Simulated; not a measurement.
# EuNi5As3: which magnetic order is lowest

A self-consistent run ends on one state, which hangs on the start. Several orders of EuNi5As3 are therefore started and their energies compared.

Main program and level: unnamed code; PBEsol with U = 6 eV on Eu f; plane-wave spin-polarised DFT, collinear, default PAW files, self-consistent single point.

## (1) The starting structure

The structure is orthorhombic, space group Cmcm (No. 63). The conventional cell has a = 3.714 Å, b = 12.100 Å, c = 11.753 Å, α = 90.00°, β = 90.00°, γ = 90.00°. Eu has 7 As at 3.10 to 3.37 Å and 8 Ni at 3.33 to 3.40 Å nearest. Nearest to Ni lie 4 As at 2.26 to 2.42 Å and 5 Ni at 2.47 to 2.79 Å and 2 Eu at 3.33 Å. Nearest to Ni lie 4 As at 2.42 Å and 6 Ni at 2.47 to 2.58 Å. Ni has 4 As at 2.37 to 2.38 Å and 5 Ni at 2.48 to 2.71 Å and 2 Eu at 3.40 Å nearest. Nearest to As lie 7 Ni at 2.26 to 2.42 Å and 1 As at 3.10 Å and 2 Eu at 3.10 Å. Nearest to As lie 8 Ni at 2.36 to 3.25 Å and 3 Eu at 3.26 to 3.37 Å. Farther neighbours are not listed.

## (2) Order 1, typed as ferro ++++++++++++

The first start has every moment pointing the same way.

input.yaml

```yaml
crystal:
  lattice:
    - [1.85679549, -6.0500077401, 0.0]
    - [1.85679549, 6.0500077401, 0.0]
    - [0.0, 0.0, 11.7534372902]
  atoms:
    - { symbol: Eu, position: [0.66325811, 0.33674189, 0.75], spin: 7.0 }
    - { symbol: Eu, position: [0.33674189, 0.66325811, 0.25], spin: 7.0 }
    - { symbol: Ni, position: [0.69345174, 0.30654826, 0.43347675], spin: 1.0 }
    - { symbol: Ni, position: [0.30654826, 0.69345174, 0.93347675], spin: 1.0 }
    - { symbol: Ni, position: [0.5, 0.5, 0.5], spin: 1.0 }
    - { symbol: Ni, position: [0.5, 0.5, 0.0], spin: 1.0 }
    - { symbol: Ni, position: [0.04895923, 0.95104077, 0.14445839], spin: 1.0 }
    - { symbol: Ni, position: [0.95104077, 0.04895923, 0.85554161], spin: 1.0 }
    - { symbol: Ni, position: [0.95104077, 0.04895923, 0.64445839], spin: 1.0 }
    - { symbol: Ni, position: [0.69345174, 0.30654826, 0.06652325], spin: 1.0 }
    - { symbol: Ni, position: [0.30654826, 0.69345174, 0.56652325], spin: 1.0 }
    - { symbol: Ni, position: [0.04895923, 0.95104077, 0.35554161], spin: 1.0 }
    - { symbol: As, position: [0.12108835, 0.87891165, 0.9571622] }
    - { symbol: As, position: [0.61502673, 0.38497327, 0.25] }
    - { symbol: As, position: [0.12108835, 0.87891165, 0.5428378] }
    - { symbol: As, position: [0.87891165, 0.12108835, 0.4571622] }
    - { symbol: As, position: [0.38497327, 0.61502673, 0.75] }
    - { symbol: As, position: [0.87891165, 0.12108835, 0.0428378] }
magnetization:
  spin_polarized: true
kpoints:
  mp_grid: { grid: [10, 10, 4] }
hamiltonian:
  xc: pbesol
  hubbard:
    sites: [{ species: Eu, l: f, u_eff: 6.0 }]
    projectors: ortho-atomic
scf:
  occupations: { method: fermi_dirac, width: 0.1 }
  lower_state_search: "off"
checkpoint:
  write: ground.run
  compress: false
  write_wavefunctions: false
  write_every: 100000
```

Run with:

```console
dft run input.yaml --threads 32 --pin off --max-ram 92160MiB --backend cuda --events-out ev --progress --plain --runs-dir out --max-vram 78GiB
```

Numbers of over 12 decimals in the logs are rounded to 6 here.

The program printed:

```text
Engine: dft, aarch64-unknown-linux-gnu
Pseudopotentials: kind: paw
Pseudopotential: Eu, paw, valence charge 17, recommended cutoff 420 eV (normal), Eu.paw
Pseudopotential: Ni, paw, valence charge 18, recommended cutoff 420 eV (normal), Ni.paw
Pseudopotential: As, paw, valence charge 15, recommended cutoff 420 eV (normal), As.paw
Functional definition: PBEsol
  exchange = pbesol_x
  correlation = pbesol_c
device memory: the entry about to start is reckoned to put 28.5 GiB on a device that reports 182.5 GiB free (of which the cap on the GPU budget leaves the run 78.0 GiB)
GPU FFT provider: cuFFT
GPU libraries: cuBLAS 13.8.1, cuFFT 12.4.0, cuSOLVER 12.3.2
GPU matrix products: emulated (plane waves: as basis.precision tells), large ones in fixed point in workspaces of 1.00 GiB
Crystal: 18 atoms, lattice volume = 264.067 Å³
Basis set: ecut = 420 eV, 5173 PW (Γ)
Bands: 197, of which v1, the nominal top of the filled ones, is band 152 counted from 1 (151 counted from 0)
Symmetry: 8 space group operations
Space group: Cmcm (ITA 63), of the structure as read, at distance tolerance 6.4e-5 Å
Magnetic group: BNS 63.457 (UNI 555), of the structure as read, at distance tolerance 6.4e-5 Å
k-points: 93 of 400
Non-local potential: Eu, projectors of the file, l = 0: 3, l = 1: 2, l = 2: 2, l = 3: 3
Non-local potential: Ni, projectors of the file, l = 0: 3, l = 1: 2, l = 2: 3, l = 3: 1
Non-local potential: As, projectors of the file, l = 0: 2, l = 1: 2, l = 2: 3, l = 3: 1
PAW form: soft (Blöchl's): semilocal exchange-correlation on the pseudo side does not see the compensation charge
PAW frozen core: Eu, regenerated for the run's functional, and the local potential with it (the file was generated under x = pbe(κ = 0.804, μ = 0.219515), c = pbe(β = 0.066725))
PAW frozen core: Ni, regenerated for the run's functional, and the local potential with it (the file was generated under x = pbe(κ = 0.804, μ = 0.219515), c = pbe(β = 0.066725))
PAW frozen core: As, regenerated for the run's functional, and the local potential with it (the file was generated under x = pbe(κ = 0.804, μ = 0.219515), c = pbe(β = 0.066725))
PAW one-centre angular grid: Eu, 590 points (default); XC on 64 Gauss nodes
PAW one-centre angular grid: Ni, 590 points (default); XC on 64 Gauss nodes
PAW one-centre angular grid: As, 590 points (default); XC on 64 Gauss nodes
Initial density: superposition of atomic densities (chi_scale 0.1, normalization cell)
Starting moments: Σ|m| = 24 μB on 12 of 18 sites
Initial wavefunctions: pseudopotential atomic-orbital guess
GPU buffer pool allocated for 162000 grid points (all kernels)
GPU transforms: local potential and band sums: pruned to the plane-wave sphere, on 45×45×80
Functional: x = pbesol(κ = 0.804, μ = 0.123457), c = pbesol(β = 0.046)
SCF iter   1: F=—  HF=-104265.422591 eV  |F-HF|=—  |Δ(HF+E_count)|=         —  Δρ=1.79e-1 (↑1.78e-1 ↓1.79e-1)  dr2=3.45e1  dr2_m=6.85e1  M=16.626 μB ∫|m|=17.052 μB  β_m=0.30  ethr=3.10e-3  ⟨swp⟩=5.5  Hψ=118346  notcnv=0  defer=814
preconditioner: auto → Kerker (q_TF=auto, 2.793 Å⁻¹)  [metal: Δε(μ)=0.005 eV  Ē_g=10.216 eV  σ=0.100 eV  W_gap=0.01  n_scr=98 (ndim 8)  ℏωp=28.9 eV  f_vac=0.000  D(μ)=8.02/eV (n_scr^D=56)]
spin=Collinear: Kerker preconditioning applied to the charge; magnetization (m = ρ↑ − ρ↓) channel mixes plain (no charge-response kernel on spin).
SCF iter   2: F=—  HF=-104265.129862 eV  |F-HF|=—  |Δ(HF+E_count)|=   2.93e-1  Δρ=1.30e-1 (↑1.30e-1 ↓1.04e-1)  dr2=3.95e0  dr2_m=3.24e1  M=16.792 μB ∫|m|=17.263 μB  β_m=0.30  ethr=3.10e-3  ⟨swp⟩=3.0  Hψ=64083  notcnv=0  defer=5045
SCF iter   3: F=—  HF=-104265.887365 eV  |F-HF|=—  |Δ(HF+E_count)|=   7.58e-1  Δρ=8.58e-2 (↑8.58e-2 ↓8.11e-2)  dr2=3.72e0  dr2_m=1.63e1  M=16.151 μB ∫|m|=16.599 μB  β_m=0.30  ethr=1.30e-3  ⟨swp⟩=2.5  Hψ=62478  notcnv=0  defer=4927
SCF iter   4: F=—  HF=-104265.817247 eV  |F-HF|=—  |Δ(HF+E_count)|=   7.01e-2  Δρ=5.71e-2 (↑5.35e-2 ↓5.71e-2)  dr2=5.36e-1  dr2_m=7.32e0  M=15.895 μB ∫|m|=16.328 μB  β_m=0.30  ethr=1.22e-3  ⟨swp⟩=2.7  Hψ=55220  notcnv=0  defer=4927
SCF iter   5: F=—  HF=-104266.347867 eV  |F-HF|=—  |Δ(HF+E_count)|=   5.31e-1  Δρ=5.14e-2 (↑5.14e-2 ↓4.08e-2)  dr2=6.97e-1  dr2_m=5.03e0  M=15.786 μB ∫|m|=16.194 μB  β_m=0.30  ethr=1.76e-4  ⟨swp⟩=2.5  Hψ=65931  notcnv=0  defer=4962
SCF iter   6: F=—  HF=-104266.478485 eV  |F-HF|=—  |Δ(HF+E_count)|=   1.31e-1  Δρ=3.70e-2 (↑3.70e-2 ↓2.91e-2)  dr2=1.81e-1  dr2_m=2.63e0  M=15.501 μB ∫|m|=15.893 μB  β_m=0.30  ethr=1.76e-4  ⟨swp⟩=2.4  Hψ=52140  notcnv=0  defer=4962
SCF iter   7: F=—  HF=-104266.499935 eV  |F-HF|=—  |Δ(HF+E_count)|=   2.14e-2  Δρ=2.43e-2 (↑2.43e-2 ↓2.18e-2)  dr2=1.13e-1  dr2_m=1.26e0  M=15.247 μB ∫|m|=15.616 μB  β_m=0.30  ethr=5.95e-5  ⟨swp⟩=2.5  Hψ=66069  notcnv=0  defer=4957
SCF iter   8: F=—  HF=-104266.526775 eV  |F-HF|=—  |Δ(HF+E_count)|=   2.68e-2  Δρ=1.87e-2 (↑1.59e-2 ↓1.87e-2)  dr2=3.37e-2  dr2_m=7.22e-1  M=15.023 μB ∫|m|=15.372 μB  β_m=0.30  ethr=3.70e-5  ⟨swp⟩=2.3  Hψ=61114  notcnv=0  defer=4957
SCF iter   9: F=—  HF=-104266.561283 eV  |F-HF|=—  |Δ(HF+E_count)|=   3.45e-2  Δρ=1.48e-2 (↑1.28e-2 ↓1.48e-2)  dr2=1.74e-2  dr2_m=4.56e-1  M=14.885 μB ∫|m|=15.215 μB  β_m=0.30  ethr=1.11e-5  ⟨swp⟩=1.7  Hψ=42441  notcnv=0  defer=4957
Mixer restart at iter 9: flushing history
spin-set hold released at iteration 9 (site moments contracting): the magnetisation degrees of freedom join the quasi-Newton model from the next iteration; the mixer history was flushed
[...]
SCF iter  14: F=—  HF=-104266.638899 eV  |F-HF|=—  |Δ(HF+E_count)|=   5.55e-3  Δρ=1.13e-3 (↑8.90e-4 ↓1.13e-3)  dr2=5.87e-3  dr2_m=7.49e-4  M=14.143 μB ∫|m|=14.366 μB  β_m=0.51  ethr=2.63e-6  ⟨swp⟩=2.4  Hψ=64895  notcnv=0  defer=4957
SCF iter  15: F=—  HF=-104266.640290 eV  |F-HF|=—  |Δ(HF+E_count)|=   1.39e-3  Δρ=1.30e-3 (↑1.30e-3 ↓1.20e-3)  dr2=1.33e-2  dr2_m=8.50e-5  M=14.117 μB ∫|m|=14.350 μB  β_m=0.37  ethr=1.93e-6  ⟨swp⟩=2.0  Hψ=50545  notcnv=0  defer=4952
SCF iter  16: F=—  HF=-104266.641036 eV  |F-HF|=—  |Δ(HF+E_count)|=   7.46e-4  Δρ=5.67e-4 (↑5.67e-4 ↓3.64e-4)  dr2=1.53e-3  dr2_m=8.47e-5  M=14.112 μB ∫|m|=14.348 μB  β_m=0.38  ethr=1.93e-6  ⟨swp⟩=2.0  Hψ=41432  notcnv=0  defer=4952
SCF iter  17: F=—  HF=-104266.637599 eV  |F-HF|=—  |Δ(HF+E_count)|=   3.44e-3  Δρ=2.14e-4 (↑2.14e-4 ↓1.31e-4)  dr2=2.14e-4  dr2_m=1.16e-5  M=14.108 μB ∫|m|=14.347 μB  β_m=0.59  ethr=5.03e-7  ⟨swp⟩=1.4  Hψ=32528  notcnv=0  defer=4952
SCF iter  18: F=—  HF=-104266.635653 eV  |F-HF|=—  |Δ(HF+E_count)|=   1.95e-3  Δρ=6.37e-5 (↑4.98e-5 ↓6.37e-5)  dr2=1.96e-5  dr2_m=2.75e-6  M=14.106 μB ∫|m|=14.347 μB  β_m=0.80  ethr=7.05e-8  ⟨swp⟩=2.0  Hψ=46357  notcnv=0  defer=4952
SCF iter  19: F=—  HF=-104266.637379 eV  |F-HF|=—  |Δ(HF+E_count)|=   1.73e-3  Δρ=3.57e-5 (↑3.57e-5 ↓1.59e-5)  dr2=5.60e-6  dr2_m=3.79e-7  M=14.105 μB ∫|m|=14.348 μB  β_m=0.72  ethr=6.43e-9  ⟨swp⟩=2.0  Hψ=45981  notcnv=0  defer=4952
SCF iter  20: F=—  HF=-104266.637379 eV  |F-HF|=—  |Δ(HF+E_count)|=   3.71e-7  Δρ=2.56e-5 (↑1.81e-5 ↓2.56e-5)  dr2=4.02e-6  dr2_m=7.14e-8  M=14.105 μB ∫|m|=14.348 μB  β_m=0.61  ethr=1.84e-9  ⟨swp⟩=2.0  Hψ=54638  notcnv=0  defer=4952
SCF iter  21: F=—  HF=-104266.637378 eV  |F-HF|=—  |Δ(HF+E_count)|=   2.42e-7  Δρ=1.20e-5 (↑1.20e-5 ↓9.82e-6)  dr2=8.79e-7  dr2_m=4.11e-8  M=14.105 μB ∫|m|=14.348 μB  β_m=0.53  ethr=1.32e-9  ⟨swp⟩=2.0  Hψ=44103  notcnv=0  defer=4952
SCF iter  22: F=—  HF=-104266.637378 eV  |F-HF|=—  |Δ(HF+E_count)|=   6.57e-8  Δρ=6.47e-6 (↑3.74e-6 ↓6.47e-6)  dr2=1.60e-7  dr2_m=1.56e-8  M=14.105 μB ∫|m|=14.348 μB  β_m=0.58  ethr=2.89e-10  ⟨swp⟩=2.3  Hψ=56146  notcnv=0  defer=4952
SCF iter  23: F=-104266.637378 eV  HF=-104266.637378 eV  |F-HF|=3.45e-8  |Δ(HF+E_count)|=   1.71e-8  Δρ=2.91e-6 (↑1.99e-6 ↓2.91e-6)  dr2=3.88e-8  dr2_m=2.35e-9  M=14.105 μB ∫|m|=14.348 μB  ethr=3.29e-11  ⟨swp⟩=10.5  Hψ=155023  notcnv=0
SCF 1 converged in 23 iterations: F = -104266.637378 eV  dr2 = 3.88e-8
  greatest PAW one-centre occupation: 1.001 electrons in one spin orbital (limit 2), on the Ni atom at site 10 (counted from 0), in its partial waves of l = 1
SCF converged after 23 iterations
Magnetization: 14.1050 μB (159.0525 up, 144.9475 down)
Absolute magnetization: 14.3734 μB (∫|ρ↑−ρ↓|, with the PAW one-centre terms)
Spin contamination: 0.4818 ħ² per cell (⟨S²⟩ above its minimum at these occupations)
Per-site moments (μB) at R_I (Å): [(6.882761, 1.280521), (6.882761, 1.280521), (-0.00175987, 0.932774), (-0.00175987, 0.932774), (0.015181, 0.997527), (0.015181, 0.997527), (-0.00189054, 0.976830), (-0.00189054, 0.976830), (-0.00189054, 0.976830), (-0.00175987, 0.932774), (-0.00175987, 0.932774), (-0.00189054, 0.976830), (-0.00678226, 0.932774), (-0.00940497, 0.971865), (-0.00678226, 0.932774), (-0.00678226, 0.932774), (-0.00940497, 0.971865), (-0.00678226, 0.932774)]
Free energy (F): -104266.637378 eV
Harris-Foulkes:  -104266.637378 eV  (|F-HF|=3.45e-8)
Internal energy: -104266.302086 eV  (E = F + TS)
E sigma→0 (E₀):  -104266.469732 eV
Entropy (-TS):   -0.335292 eV (-18.627 meV/atom)
Fermi energy:    15.965938 eV
--- Per-component energies (eV) ---
  E_band       = -4053.091717
  E_kinetic    = 4186.261024
  E_local      = -54837.358955  (includes V_loc(G=0)·N_el)
  E_nonlocal   = 3367.887807
  E_hartree    = 24822.533004
  E_xc         = -1676.502251
  E_vxc        = -1984.641057  (∫ρ·V_xc dr)
  E_hubbard    = 0.498069  (on-site DFT+U / exact-exchange correction)
  E_vhub       = -40.650272  (the Hubbard potential's part of the band-sum identity)
  E_paw        = -39336.091237  (= ΣΔE_a)
  E_vpaw       = -4389.695491  (= ΣTr[D̂ρ^β])
  E_aug_tail   = 0.005007  (compensation charges beyond the density's cutoff)
  E_ewald      = -40802.479678
  E_core_change = 8.945123  (= ΣΔE_core)
  E_smearing   = -0.335292  (= −TS)
  E_closure    = -0.000000  (closes the sum)
  Σ components = -104266.637378   (vs F -104266.637378, Δ=0.00e0)
Occupation matrices written to <dir>
```

Run time: 9.4 s. Hardware: 1 × NVIDIA GB200 with 32 threads of Arm Neoverse V2, shared host; peak memory 2.7 GiB.

The column dr2 measures how far the density is from self-consistency, as an energy; F and HF (Harris–Foulkes) agree once it is small.

Site moment by atom:

| atom | site moment (μB) |
| --- | --- |
| Eu1 | 6.88 |
| Eu2 | 6.88 |
| Ni3 | 0.00 |
| Ni4 | 0.00 |
| Ni5 | 0.02 |
| Ni6 | 0.02 |
| Ni7 | 0.00 |
| Ni8 | 0.00 |
| Ni9 | 0.00 |
| Ni10 | 0.00 |
| Ni11 | 0.00 |
| Ni12 | 0.00 |
| As13 | -0.01 |
| As14 | -0.01 |
| As15 | -0.01 |
| As16 | -0.01 |
| As17 | -0.01 |
| As18 | -0.01 |

The run ends ferromagnetic, with moments up to 6.88 μB; some typed moments fell under 0.15 μB.

## (3) Start 2: antiferro +−−++−+−−+−+

Now an order with opposed moments, at the same cutoff and smearing.

input.yaml, the sections that differ from step 2:

```yaml
crystal:
  lattice:
    - [1.85679549, -6.0500077401, 0.0]
    - [1.85679549, 6.0500077401, 0.0]
    - [0.0, 0.0, 11.7534372902]
  atoms:
    - { symbol: Eu, position: [0.66325811, 0.33674189, 0.75], spin: 7.0 }
    - { symbol: Eu, position: [0.33674189, 0.66325811, 0.25], spin: -7.0 }
    - { symbol: Ni, position: [0.69345174, 0.30654826, 0.43347675], spin: -1.0 }
    - { symbol: Ni, position: [0.30654826, 0.69345174, 0.93347675], spin: 1.0 }
    - { symbol: Ni, position: [0.5, 0.5, 0.5], spin: 1.0 }
    - { symbol: Ni, position: [0.5, 0.5, 0.0], spin: -1.0 }
    - { symbol: Ni, position: [0.04895923, 0.95104077, 0.14445839], spin: 1.0 }
    - { symbol: Ni, position: [0.95104077, 0.04895923, 0.85554161], spin: -1.0 }
    - { symbol: Ni, position: [0.95104077, 0.04895923, 0.64445839], spin: -1.0 }
    - { symbol: Ni, position: [0.69345174, 0.30654826, 0.06652325], spin: 1.0 }
    - { symbol: Ni, position: [0.30654826, 0.69345174, 0.56652325], spin: -1.0 }
    - { symbol: Ni, position: [0.04895923, 0.95104077, 0.35554161], spin: 1.0 }
    - { symbol: As, position: [0.12108835, 0.87891165, 0.9571622] }
    - { symbol: As, position: [0.61502673, 0.38497327, 0.25] }
    - { symbol: As, position: [0.12108835, 0.87891165, 0.5428378] }
    - { symbol: As, position: [0.87891165, 0.12108835, 0.4571622] }
    - { symbol: As, position: [0.38497327, 0.61502673, 0.75] }
    - { symbol: As, position: [0.87891165, 0.12108835, 0.0428378] }
# magnetization, kpoints, hamiltonian, scf, checkpoint: as in step 2
```

The program printed:

```text
[...]
concurrent solve slots: 30 of 32 are kept, ahead of what memory takes: no pass of the eigensolver takes more rounds on 30
[...]
Crystal: 18 atoms, lattice volume = 264.067 Å³
Basis set: ecut = 420 eV, 5173 PW (Γ)
Bands: 197, of which v1, the nominal top of the filled ones, is band 152 counted from 1 (151 counted from 0)
Symmetry: 2 space group operations
[...]
k-points: 117 of 400 (time reversal used)
[...]
Starting moments: Σ|m| = 24 μB on 12 of 18 sites
Starting magnetic order: altermagnet, d-wave, planar spin-momentum locking; spin-degenerate planes through Γ normal to [0 0 1], [1 -1 0] of the run's lattice
[...]
SCF iter   1: F=—  HF=-104265.602471 eV  |F-HF|=—  |Δ(HF+E_count)|=         —  Δρ=1.78e-1 (↑1.78e-1 ↓1.78e-1)  dr2=3.45e1  dr2_m=6.79e1  M=0.000 μB ∫|m|=17.281 μB  β_m=0.30  ethr=3.10e-3  ⟨swp⟩=4.9  Hψ=142083  notcnv=0  defer=3482
[...]
SCF iter   2: F=—  HF=-104265.203572 eV  |F-HF|=—  |Δ(HF+E_count)|=   3.99e-1  Δρ=1.17e-1 (↑1.17e-1 ↓1.17e-1)  dr2=3.98e0  dr2_m=3.22e1  M=-0.000 μB ∫|m|=17.443 μB  β_m=0.30  ethr=3.10e-3  ⟨swp⟩=3.0  Hψ=84769  notcnv=0  defer=7246
[...]
SCF iter   9: F=—  HF=-104266.559530 eV  |F-HF|=—  |Δ(HF+E_count)|=   3.45e-2  Δρ=1.39e-2 (↑1.39e-2 ↓1.39e-2)  dr2=1.85e-2  dr2_m=4.62e-1  M=0.000 μB ∫|m|=15.259 μB  β_m=0.30  ethr=1.04e-5  ⟨swp⟩=2.3  Hψ=66562  notcnv=0  defer=6882
[...]
SCF iter  14: F=—  HF=-104266.644357 eV  |F-HF|=—  |Δ(HF+E_count)|=   1.44e-3  Δρ=2.44e-3 (↑2.39e-3 ↓2.44e-3)  dr2=4.48e-2  dr2_m=1.72e-3  M=-0.000 μB ∫|m|=14.393 μB  β_m=0.46  ethr=2.34e-6  ⟨swp⟩=2.7  Hψ=80533  notcnv=0  defer=6920
[...]
SCF iter  25: F=—  HF=-104266.638201 eV  |F-HF|=—  |Δ(HF+E_count)|=   4.96e-7  Δρ=3.24e-5 (↑3.24e-5 ↓3.19e-5)  dr2=9.16e-6  dr2_m=1.38e-8  M=-0.000 μB ∫|m|=14.347 μB  β_m=0.52  ethr=3.33e-10  ⟨swp⟩=2.0  Hψ=73870  notcnv=0  defer=6908  recentre
[...]
SCF iter  27: F=-104266.638201 eV  HF=-104266.638201 eV  |F-HF|=8.04e-8  |Δ(HF+E_count)|=   2.81e-8  Δρ=3.51e-6 (↑2.34e-6 ↓3.51e-6)  dr2=8.32e-8  dr2_m=3.90e-9  M=-0.000 μB ∫|m|=14.347 μB  ethr=3.29e-11  ⟨swp⟩=11.0  Hψ=259308  notcnv=0
SCF 1 converged in 27 iterations: F = -104266.638201 eV  dr2 = 8.32e-8
[...]
SCF converged after 27 iterations
Magnetization: -0.0000 μB (152.0000 up, 152.0000 down)
Absolute magnetization: 14.3655 μB (∫|ρ↑−ρ↓|, with the PAW one-centre terms)
[...]
Per-site moments (μB) at R_I (Å): [(6.882857, 1.280521), (-6.882857, 1.280521), (0.00560792, 0.932774), (-0.00560755, 0.932774), (3.545577955989771e-6, 0.997527), (-4.260454392159023e-6, 0.997527), (0.0092145, 0.976830), (-0.00923862, 0.976830), (-0.00921366, 0.976830), (0.00558712, 0.932774), (-0.005587, 0.932774), (0.00923795, 0.976830), (-0.0066068, 0.932774), (0.010161, 0.971865), (-0.00660568, 0.932774), (0. [...]
Free energy (F): -104266.638201 eV
[...]
Internal energy: -104266.302006 eV  (E = F + TS)
E sigma→0 (E₀):  -104266.470103 eV
Entropy (-TS):   -0.336195 eV (-18.677 meV/atom)
Fermi energy:    15.965671 eV
[...]
Occupation matrices written to <dir>
```

Wall time 17 s (1 × NVIDIA GB200 with 32 threads); peak memory 3.2 GiB; 5.1 min of CPU time.

Site moment by atom:

| atom | site moment (μB) |
| --- | --- |
| Eu1 | 6.88 |
| Eu2 | -6.88 |
| Ni3 | 0.01 |
| Ni4 | -0.01 |
| Ni5 | 0.00 |
| Ni6 | 0.00 |
| Ni7 | 0.01 |
| Ni8 | -0.01 |
| Ni9 | -0.01 |
| Ni10 | 0.01 |
| Ni11 | -0.01 |
| Ni12 | 0.01 |
| As13 | -0.01 |
| As14 | 0.01 |
| As15 | -0.01 |
| As16 | 0.01 |
| As17 | -0.01 |
| As18 | 0.01 |

The run ends antiferromagnetic, with moments up to 6.88 μB; some typed moments fell under 0.15 μB.

## (4) Run 3 (antiferro +−−+−+−−−+++)

A self-consistent run from these starting moments shows which magnetic state they lead to.

input.yaml, the sections that differ from step 3:

```yaml
crystal:
  lattice:
    - [1.85679549, -6.0500077401, 0.0]
    - [1.85679549, 6.0500077401, 0.0]
    - [0.0, 0.0, 11.7534372902]
  atoms:
    - { symbol: Eu, position: [0.66325811, 0.33674189, 0.75], spin: 7.0 }
    - { symbol: Eu, position: [0.33674189, 0.66325811, 0.25], spin: -7.0 }
    - { symbol: Ni, position: [0.69345174, 0.30654826, 0.43347675], spin: -1.0 }
    - { symbol: Ni, position: [0.30654826, 0.69345174, 0.93347675], spin: 1.0 }
    - { symbol: Ni, position: [0.5, 0.5, 0.5], spin: -1.0 }
    - { symbol: Ni, position: [0.5, 0.5, 0.0], spin: 1.0 }
    - { symbol: Ni, position: [0.04895923, 0.95104077, 0.14445839], spin: -1.0 }
    - { symbol: Ni, position: [0.95104077, 0.04895923, 0.85554161], spin: -1.0 }
    - { symbol: Ni, position: [0.95104077, 0.04895923, 0.64445839], spin: -1.0 }
    - { symbol: Ni, position: [0.69345174, 0.30654826, 0.06652325], spin: 1.0 }
    - { symbol: Ni, position: [0.30654826, 0.69345174, 0.56652325], spin: 1.0 }
    - { symbol: Ni, position: [0.04895923, 0.95104077, 0.35554161], spin: 1.0 }
    - { symbol: As, position: [0.12108835, 0.87891165, 0.9571622] }
    - { symbol: As, position: [0.61502673, 0.38497327, 0.25] }
    - { symbol: As, position: [0.12108835, 0.87891165, 0.5428378] }
    - { symbol: As, position: [0.87891165, 0.12108835, 0.4571622] }
    - { symbol: As, position: [0.38497327, 0.61502673, 0.75] }
    - { symbol: As, position: [0.87891165, 0.12108835, 0.0428378] }
# magnetization, kpoints, hamiltonian, scf, checkpoint: as in step 3
```

The program printed:

```text
[...]
Crystal: 18 atoms, lattice volume = 264.067 Å³
Basis set: ecut = 420 eV, 5173 PW (Γ)
Bands: 197, of which v1, the nominal top of the filled ones, is band 152 counted from 1 (151 counted from 0)
Symmetry: 2 space group operations
[...]
k-points: 117 of 400 (time reversal used)
[...]
Free energy (F): -104266.638201 eV
[...]
Internal energy: -104266.302006 eV  (E = F + TS)
E sigma→0 (E₀):  -104266.470103 eV
Entropy (-TS):   -0.336195 eV (-18.677 meV/atom)
Fermi energy:    15.965672 eV
[...]
Occupation matrices written to <dir>
[key lines of the parts left out:]
SCF converged after 26 iterations
Magnetization: 0.0000 μB (152.0000 up, 152.0000 down)
```

It took 16 s on 1 × NVIDIA GB200 with 32 threads; peak memory 3.1 GiB.

Site moment by atom:

(Unchanged from step 3.)

The run ends antiferromagnetic, with moments up to 6.88 μB; some typed moments fell under 0.15 μB.

(Part 1 of 2 ends here.)

[Logs and program files are shortened in this print: banners, set-up blocks, solver, clock and traceback lines can be left out without a mark of their own.]

[Logs are printed without paths, hosts, clocks, repeated set-up lines and the standing remarks that a program may print on its own settings, such as how far it seeks lower states.]

[Hosts, paths, dates, database ids (printed as entryN), source tags and the programs' standing remarks are cut or masked in the printed files.]

[Where a cell is said to come from a database of computed structures, the database is the Materials Project.]
